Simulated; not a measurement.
## Moving the knobs of a GW run on RbCl (Fm-3m)

Aim: change settings of a G0W0 run on RbCl (Fm-3m) and see what moves.

Main program and level: unnamed code; G0W0 on PBE, plane waves, PAW; PAW set soft_1.

### 1. The starting structure

The structure is cubic, space group Fm-3m (No. 225). The conventional cell has a = 6.579 Å, b = 6.579 Å, c = 6.579 Å, α = 90.00°, β = 90.00°, γ = 90.00°. Nearest to Rb lie 6 Cl at 3.29 Å. Nearest to Cl lie 6 Rb at 3.29 Å. Farther neighbours and most contacts between anions are not listed.

The cell and positions come from the Crystallography Open Database and are kept as given unless a step says otherwise.

### 2. The base run: 4×4×4 mesh, 212 empty bands, screening to 120 eV, PAW set soft_1 files

G0W0 replaces the xc potential by the self-energy, built once from these orbitals. Only a window of levels is corrected, while the sums run over the empty bands that the input names. This step takes PAW set soft_1 files.

Input file input.yaml:

```yaml
crystal:
  lattice:
    - [0.0, 3.2895, 3.2895]
    - [3.2895, 0.0, 3.2895]
    - [3.2895, 3.2895, 0.0]
  atoms:
    - { symbol: Rb, position: [0.0, 0.0, 0.0] }
    - { symbol: Cl, position: [0.5, 0.5, 0.5] }
kpoints:
  mp_grid: { grid: [4, 4, 4] }
hamiltonian:
  xc: pbe
  pseudopotentials: { kind: paw, paw: { folder: soft_1 } }
scf:
  occupations: { method: fixed }
gw:
  n_empty_bands: 212
  ecut_chi: 120
  qp_bands: [v2, c2]
  qp_kpoints: band_edges
  screening: { model: contour_deformation }
```

Launch:

```console
$ dft run input.yaml --threads 24 --pin off --max-ram 82944MiB --backend cuda --events-out ev --progress --plain --runs-dir out --devices 1 --max-vram 78GiB
```

Numbers of over 12 decimals in the logs are rounded to 6 here.

What it wrote:

```text
GPUs: using 1 of 1 available (devices: 1).
Engine: dft, aarch64-unknown-linux-gnu
Pseudopotentials: kind: paw
Pseudopotential: Rb, paw, valence charge 9, recommended cutoff 420 eV (normal), soft_1/Rb.paw
Pseudopotential: Cl, paw, valence charge 7, recommended cutoff 420 eV (normal), soft_1/Cl.paw
Functional definition: PBE
  parameter kappa = 0.804
  parameter beta = 0.066725
  exchange = pbe_x(kappa = kappa, mu = beta*pi^2/3)
  correlation = pbe_c(beta = beta)
device memory: the entry about to start is reckoned to put 2.0 GiB on a device that reports 180.7 GiB free (of which the cap on the GPU budget leaves the run 78.0 GiB)
GPU FFT provider: cuFFT
GPU libraries: cuBLAS 13.8.1, cuFFT 12.4.0, cuSOLVER 12.3.2
GPU matrix products: emulated (plane waves: as basis.precision tells), large ones in fixed point in workspaces of 1.00 GiB
Crystal: 2 atoms, lattice volume = 71.190 Å³
Basis set: ecut = 420 eV, 1411 PW (Γ)
Bands: 12, of which v1, the nominal top of the filled ones, is band 8 counted from 1 (7 counted from 0)
Symmetry: 48 space group operations
Space group: Fm-3m (ITA 225), of the structure as read, at distance tolerance 4.1e-5 Å
k-points: 8 of 64
Non-local potential: Rb, projectors of the file, l = 0: 3, l = 1: 2, l = 2: 2
Non-local potential: Cl, projectors of the file, l = 0: 2, l = 1: 2, l = 2: 1
PAW form: soft (Blöchl's): semilocal exchange-correlation on the pseudo side does not see the compensation charge
PAW one-centre angular grid: Rb, 110 points (default); XC on 64 Gauss nodes
PAW one-centre angular grid: Cl, 110 points (default); XC on 64 Gauss nodes
Initial density: superposition of atomic densities (chi_scale 0.1, normalization cell, long waves kept (reshape's long-wave potential 0.00 eV rms))
Initial wavefunctions: pseudopotential atomic-orbital guess
GPU buffer pool allocated for 32768 grid points (all kernels)
GPU transforms: local potential and band sums: pruned to the plane-wave sphere, on 30×32×32
Functional: x = pbe(κ = 0.804, μ = 0.219515), c = pbe(β = 0.066725)
SCF iter   1: F=—  HF=-4351.441130 eV  |F-HF|=—  |Δ(HF+E_count)|=         —  Δρ=3.73e-2  dr2=1.78e0  ethr=3.10e-3  ⟨swp⟩=5.9  Hψ=553  notcnv=0  defer=12
preconditioner: auto → none  [insulator: Δε(μ)=3.662 eV  Ē_g=13.585 eV  n_scr=14 (ndim 8)  ℏωp=16.5 eV  f_vac=0.000  ε∞_Penn≈2.5]
SCF iter   2: F=—  HF=-4350.784747 eV  |F-HF|=—  |Δ(HF+E_count)|=   6.56e-1  Δρ=1.07e-2  dr2=1.35e-1  ethr=3.10e-3  ⟨swp⟩=3.0  Hψ=281  notcnv=0  defer=10
SCF iter   3: F=—  HF=-4350.763053 eV  |F-HF|=—  |Δ(HF+E_count)|=   2.17e-2  Δρ=3.97e-3  dr2=1.40e-2  ethr=8.46e-4  ⟨swp⟩=2.0  Hψ=142  notcnv=0  defer=14
SCF iter   4: F=—  HF=-4350.771565 eV  |F-HF|=—  |Δ(HF+E_count)|=   8.51e-3  Δρ=1.23e-3  dr2=1.09e-3  ethr=8.77e-5  ⟨swp⟩=3.5  Hψ=202  notcnv=0  defer=14
[...]
G₀W₀ screening: q 1/8
[... further progress lines ...]
device memory: the entry about to start is reckoned to put 0.3 GiB on a device that reports 174.1 GiB free (of which the cap on the GPU budget leaves the run 78.0 GiB)
NSCF: frozen V_eff on 1 k-points
SCF converged after 7 iterations
Free energy (F): -4350.772880 eV
Harris-Foulkes:  -4350.772880 eV  (|F-HF|=7.57e-9)
Internal energy: -4350.772880 eV  (E = F + TS)
E sigma→0 (E₀):  -4350.772880 eV
Fermi energy:    1.023641 eV
--- Per-component energies (eV) ---
  E_band       = -105.563463
  E_kinetic    = 335.052711
  E_local      = -806.526608  (includes V_loc(G=0)·N_el)
  E_nonlocal   = 218.772920
  E_hartree    = 218.914541
  E_xc         = -232.887325
  E_vxc        = -247.434751  (∫ρ·V_xc dr)
  E_paw        = -3281.559831  (= ΣΔE_a)
  E_vpaw       = -43.259186  (= ΣTr[D̂ρ^β])
  E_aug_tail   = 0.000092  (compensation charges beyond the density's cutoff)
  E_ewald      = -802.539380
  E_smearing   = -0.000000  (= −TS)
  E_closure    = 0.000000  (closes the sum)
  Σ components = -4350.772880   (vs F -4350.772880, Δ=0.00e0)
--- Band table (eV; the first three rows and the last of 8) ---
  k-point 0: bands = [... 4 lower, -6.9427, 1.0236, 1.0236, 1.0236, 6.0280, 9.0091, 9.0091, 9.0091]
  k-point 1: bands = [... 4 lower, -6.9292, 0.5451, 0.8488, 0.8488, 7.2911, 8.7873, 9.7651, 9.7651]
  k-point 2: bands = [... 4 lower, -6.9163, 0.1630, 0.6863, 0.6863, 8.7706, 9.0057, 11.1820, 11.1820]
  k-point 7: bands = [... 4 lower, -6.9307, 0.5831, 0.7869, 0.7869, 8.6919, 8.6919, 10.3594, 10.3913]
--- G₀W₀: contour deformation, 6 samples at zero and on the imaginary axis and 2 off it, 64 q-points, 212 empty bands' worth ---
  eigenvalues of the whole cell's RPA ε∞ on this k-mesh (on a slab, of 1 + 4πα/V) = 2.1874, 2.1874, 2.1874; static W/v taken at q = 0 is 0.457169
  bands read: the sum over 220 bands ends inside a degenerate multiplet in 3 slots, whose members it reads at an even weight; the widest, k=0: bands 219 to 221 (counted from 1) at 2/3 each
  gw.qp_kpoints: band_edges: 8 of 8 stored k-points solved, in 1 pass; an edge of the gap read off the rows below is read off those points alone
    ik  band        ε_KS         Σx   Σc(E_QP)       V_xc       Z   E_QP_lin       E_QP  E_QP is
     0     7      1.0236   -20.6775     2.4815   -16.2253  0.7983    -0.9972    -0.9470  root
     0     8      1.0236   -20.6775     2.4815   -16.2253  0.7983    -0.9972    -0.9470  root
     0     9      6.0280    -4.1043    -2.9622    -7.7048  0.8706     6.6691     6.6663  root
     0    10      9.0091    -3.9073    -3.1713    -8.2405  0.8642    10.1823    10.1710  root
     1     7      0.8488   -20.3350     2.5032   -15.8380  0.7977    -1.1981    -1.1449  root
     1     8      0.8488   -20.3350     2.5032   -15.8380  0.7977    -1.1981    -1.1449  root
     1     9      7.2911    -4.9352    -3.0237    -8.6880  0.8624     8.0242     8.0202  root
     1    10      8.7873    -3.8298    -3.1041    -7.9049  0.8623     9.7665     9.7583  root
[...]
7     7      0.7869   -20.3676     2.4892   -15.8568  0.8000    -1.2891    -1.2347  root
     7     8      0.7869   -20.3676     2.4892   -15.8568  0.8000    -1.2891    -1.2347  root
     7     9      8.6919    -3.9392    -3.0803    -7.9284  0.8608     9.6081     9.6009  root
     7    10      8.6919    -3.9392    -3.0803    -7.9284  0.8608     9.6081     9.6009  root
```

It took 2.8 s on 1 × NVIDIA GB200 (shared by 2 runs) with 24 threads of Arm Neoverse V2, shared host; peak memory 1.2 GiB; 6.2 s of CPU time.

This step gave:

```yaml
bands_summed: 220
rpa_eps_infinity_on_this_mesh_eigenvalues: 2.187, 2.187, 2.187
plane_waves_in_the_screening_matrix: 181
q_points_in_the_mesh: 64
g0w0_gap_on_the_mesh: 7.613 eV
k_of_the_valence_top: 0, 0, 0
k_of_the_conduction_bottom: 0, 0, 0
starting_gap_on_the_mesh: 5.004 eV
z_at_the_valence_top: 0.7983
z_at_the_conduction_bottom: 0.8706
least_direct_g0w0_gap_on_the_computed_points: 7.613 eV
```

The gap on the mesh goes from 5.00 eV to 7.61 eV, a correction of +2.61 eV. Between the two edge states, bare exchange in place of the xc potential would open the gap by 8.05 eV, and correlation takes back 5.44 eV.

### 3. Variant: larger pair-density box

input.yaml, as its differences from that of step 2:

```diff
@@ -16,4 +16,4 @@
 gw:
-  n_empty_bands: 212
-  ecut_chi: 120
+  n_empty_bands: 161
+  ecut_chi: 100
   qp_bands: [v2, c2]
@@ -21 +21,2 @@
   screening: { model: contour_deformation }
+  ecutfock_ratio: 2
```

What it wrote:

```text
GPUs: using 1 of 1 available (devices: 1).
[...]
GPU FFT provider: cuFFT
GPU libraries: cuBLAS 13.8.1, cuFFT 12.4.0, cuSOLVER 12.3.2
[...]
Crystal: 2 atoms, lattice volume = 71.190 Å³
Basis set: ecut = 420 eV, 1411 PW (Γ)
Bands: 12, of which v1, the nominal top of the filled ones, is band 8 counted from 1 (7 counted from 0)
[... 1 set-up line as in the run before ...]
[...]
k-points: 8 of 64
[...]
GPU buffer pool allocated for 32768 grid points (all kernels)
[...]
SCF iter   1: F=—  HF=-4351.441130 eV  |F-HF|=—  |Δ(HF+E_count)|=         —  Δρ=3.73e-2  dr2=1.78e0  ethr=3.10e-3  ⟨swp⟩=5.9  Hψ=553  notcnv=0  defer=12
[...]
SCF iter   7: F=-4350.772880 eV  HF=-4350.772880 eV  |F-HF|=7.57e-9  |Δ(HF+E_count)|=   1.98e-7  Δρ=4.88e-6  dr2=1.38e-8  ethr=6.25e-10  ⟨swp⟩=7.1  Hψ=547  notcnv=0
SCF 1 converged in 7 iterations: F = -4350.772880 eV  dr2 = 1.38e-8
[...]
NSCF: frozen V_eff on 8 k-points
[...]
G₀W₀ screening: q 1/8
[... further progress lines ...]
[...]
SCF converged after 7 iterations
Free energy (F): -4350.772880 eV
[...]
Internal energy: -4350.772880 eV  (E = F + TS)
E sigma→0 (E₀):  -4350.772880 eV
Fermi energy:    1.023641 eV
[...]
--- Band table (eV; the first three rows and the last of 8) ---
  k-point 0: bands = [... 4 lower, -6.9427, 1.0236, 1.0236, 1.0236, 6.0280, 9.0091, 9.0091, 9.0091]
  k-point 1: bands = [... 4 lower, -6.9292, 0.5451, 0.8488, 0.8488, 7.2911, 8.7873, 9.7651, 9.7651]
  k-point 2: bands = [... 4 lower, -6.9163, 0.1630, 0.6863, 0.6863, 8.7706, 9.0057, 11.1820, 11.1820]
  k-point 7: bands = [... 4 lower, -6.9307, 0.5831, 0.7869, 0.7869, 8.6919, 8.6919, 10.3594, 10.3913]
[...]
0     7      1.0236   -20.6775     2.5605   -16.2253  0.7996    -0.9138    -0.8681  root
     0     8      1.0236   -20.6775     2.5605   -16.2253  0.7996    -0.9138    -0.8681  root
     0     9      6.0280    -4.1043    -2.9402    -7.7048  0.8708     6.6913     6.6883  root
     0    10      9.0091    -3.9073    -3.1416    -8.2405  0.8645    10.2126    10.2007  root
     1     7      0.8488   -20.3350     2.5790   -15.8380  0.7989    -1.1179    -1.0692  root
     1     8      0.8488   -20.3350     2.5790   -15.8380  0.7989    -1.1179    -1.0692  root
     1     9      7.2911    -4.9352    -2.9925    -8.6880  0.8628     8.0559     8.0514  root
     1    10      8.7873    -3.8298    -3.0751    -7.9049  0.8625     9.7960     9.7873  root
[...]
7     7      0.7869   -20.3676     2.5648   -15.8568  0.8012    -1.2091    -1.1591  root
     7     8      0.7869   -20.3676     2.5648   -15.8568  0.8012    -1.2091    -1.1591  root
     7     9      8.6919    -3.9392    -3.0503    -7.9284  0.8611     9.6386     9.6308  root
     7    10      8.6919    -3.9392    -3.0503    -7.9284  0.8611     9.6386     9.6308  root
```

Run time: 2.7 s. Hardware: 1 × NVIDIA GB200 (shared by 2 runs) with 24 threads; peak memory 1.1 GiB; 5.5 s of CPU time.

The G0W0 gap on the mesh is 7.556 eV.

Against the base:

```
              setting  base  variant
          empty bands   212      161
screening cutoff (eV)   120      100
       ecutfock ratio     -        2
```

```csv
quantity,variant,base
starting gap on the mesh,5.004,5.004
G0W0 gap on the mesh,7.556,7.613
least direct G0W0 gap on the computed points,7.556,7.613
Z at the valence top,0.800,0.798
Z at the conduction bottom,0.871,0.871
```

### 4. Variant: all filled levels at the zone centre

input.yaml, as its differences from that of step 3:

```diff
@@ -18,5 +18,4 @@
   ecut_chi: 100
-  qp_bands: [v2, c2]
-  qp_kpoints: band_edges
+  qp_bands: [lowest, c2]
+  qp_kpoints: [[0, 0, 0]]
   screening: { model: contour_deformation }
-  ecutfock_ratio: 2
```

What it wrote:

```text
GPUs: using 1 of 1 available (devices: 1).
[...]
GPU FFT provider: cuFFT
GPU libraries: cuBLAS 13.8.1, cuFFT 12.4.0, cuSOLVER 12.3.2
[...]
Crystal: 2 atoms, lattice volume = 71.190 Å³
Basis set: ecut = 420 eV, 1411 PW (Γ)
Bands: 12, of which v1, the nominal top of the filled ones, is band 8 counted from 1 (7 counted from 0)
[... 1 set-up line as in the run before ...]
[...]
k-points: 8 of 64
[...]
GPU buffer pool allocated for 32768 grid points (all kernels)
[...]
SCF iter   1: F=—  HF=-4351.441130 eV  |F-HF|=—  |Δ(HF+E_count)|=         —  Δρ=3.73e-2  dr2=1.78e0  ethr=3.10e-3  ⟨swp⟩=5.9  Hψ=553  notcnv=0  defer=12
[...]
SCF iter   7: F=-4350.772880 eV  HF=-4350.772880 eV  |F-HF|=7.57e-9  |Δ(HF+E_count)|=   1.98e-7  Δρ=4.88e-6  dr2=1.38e-8  ethr=6.25e-10  ⟨swp⟩=7.1  Hψ=547  notcnv=0
SCF 1 converged in 7 iterations: F = -4350.772880 eV  dr2 = 1.38e-8
[...]
G₀W₀ screening: q 1/8
[... further progress lines ...]
[...]
SCF converged after 7 iterations
Free energy (F): -4350.772880 eV
[...]
Internal energy: -4350.772880 eV  (E = F + TS)
E sigma→0 (E₀):  -4350.772880 eV
Fermi energy:    1.023641 eV
[...]
--- Band table (eV; the first three rows and the last of 8) ---
  k-point 0: bands = [... 4 lower, -6.9427, 1.0236, 1.0236, 1.0236, 6.0280, 9.0091, 9.0091, 9.0091]
  k-point 1: bands = [... 4 lower, -6.9292, 0.5451, 0.8488, 0.8488, 7.2911, 8.7873, 9.7651, 9.7651]
  k-point 2: bands = [... 4 lower, -6.9163, 0.1630, 0.6863, 0.6863, 8.7706, 9.0057, 11.1820, 11.1820]
  k-point 7: bands = [... 4 lower, -6.9307, 0.5831, 0.7869, 0.7869, 8.6919, 8.6919, 10.3594, 10.3913]
[...]
`?` marks the rows in doubt; gw_qp.tsv's column doubts and the gw_qp event give each row's grounds
[...]
0     1    -22.8973   -32.9781     8.9054   -22.5264  0.6763   -24.2251   -24.4437  root ?
     0     2    -10.9740   -27.6115     7.6740   -18.4691  1.4152   -13.6672   -12.4424  root ?
     0     3     -6.9427   -24.8306     3.0155   -19.0952  0.8265    -9.7378    -9.6626  root
     0     4     -6.9427   -24.8306     3.0155   -19.0952  0.8265    -9.7378    -9.6626  root
     0     5     -6.9427   -24.8306     3.0155   -19.0952  0.8265    -9.7378    -9.6626  root
     0     6      1.0236   -20.6775     2.5605   -16.2253  0.7996    -0.9138    -0.8681  root
     0     7      1.0236   -20.6775     2.5605   -16.2253  0.7996    -0.9138    -0.8681  root
     0     8      1.0236   -20.6775     2.5605   -16.2253  0.7996    -0.9138    -0.8681  root
     0     9      6.0280    -4.1043    -2.9402    -7.7048  0.8708     6.6913     6.6883  root
     0    10      9.0091    -3.9073    -3.1416    -8.2405  0.8645    10.2126    10.2007  root
```

Wall time 3 s (1 × NVIDIA GB200 (shared by 2 runs) with 24 threads); peak memory 1.2 GiB.

Absolute levels on the run's own zero. QP, by row:

```csv
k index,band,KS (eV),Sigma_x (eV),Sigma_c (eV),Vxc (eV),Z,QP linearised (eV),QP (eV),source,doubts
0,1,-22.9,-32.98,8.905,-22.53,0.6763,-24.23,-24.44,root,energies_apart
0,2,-10.97,-27.61,7.674,-18.47,1.415,-13.67,-12.44,root,"z_outside_unit_interval,energies_apart,sigma_c_rises"
0,3,-6.943,-24.83,3.015,-19.1,0.8265,-9.738,-9.663,root,
0,4,-6.943,-24.83,3.015,-19.1,0.8265,-9.738,-9.663,root,
0,5,-6.943,-24.83,3.015,-19.1,0.8265,-9.738,-9.663,root,
0,6,1.024,-20.68,2.561,-16.23,0.7996,-0.9138,-0.8681,root,
0,7,1.024,-20.68,2.561,-16.23,0.7996,-0.9138,-0.8681,root,
0,8,1.024,-20.68,2.561,-16.23,0.7996,-0.9138,-0.8681,root,
0,9,6.028,-4.104,-2.94,-7.705,0.8708,6.691,6.688,root,
0,10,9.009,-3.907,-3.142,-8.241,0.8645,10.21,10.2,root,
```

Against the base:

```csv
setting,base,variant
empty bands,212,161
screening cutoff (eV),120,100
levels asked,v2 to c2,lowest to c2
points asked,band edges,"[[0, 0, 0]]"
```

### 5. What came out

| Item | Value |
| --- | --- |
| base | 7.61 eV, 2.8 s |
| larger pair-density box | 7.56 eV, 2.7 s |
| all filled levels at the zone centre | direct gap at the listed points 7.56 eV, 3 s |

In words: Larger pair-density box: the gap moves by −0.06 eV. The variant differs from the base in empty bands, screening cutoff and ecutfock ratio together, so the change can't be laid to one of them. All filled levels at the zone centre: only the listed points were computed; the least direct gap there is 7.56 eV, with empty bands, screening cutoff, levels asked and points asked changed against the base. All runs here use a coarse mesh and modest cutoffs; they test settings and are not final values. The many-body steps are scalar-relativistic: spin-orbit coupling is not in them.

[Paths, hosts, dates, memory and timing lines, banners, echoed tables and standing remarks are left out of the program output.]

[Logs are printed without paths, hosts, clocks, repeated set-up lines and the standing remarks that a program may print on its own settings, such as how far it seeks lower states.]

[Runs of the session that timed out or met a known fault of the program may be left out.]

[Cells called generated may have been cut or substituted from an entry of the Crystallography Open Database or the Materials Project.]

[Hosts, paths, dates, database ids (printed as entryN), source tags and the programs' standing remarks are cut or masked in the printed files.]
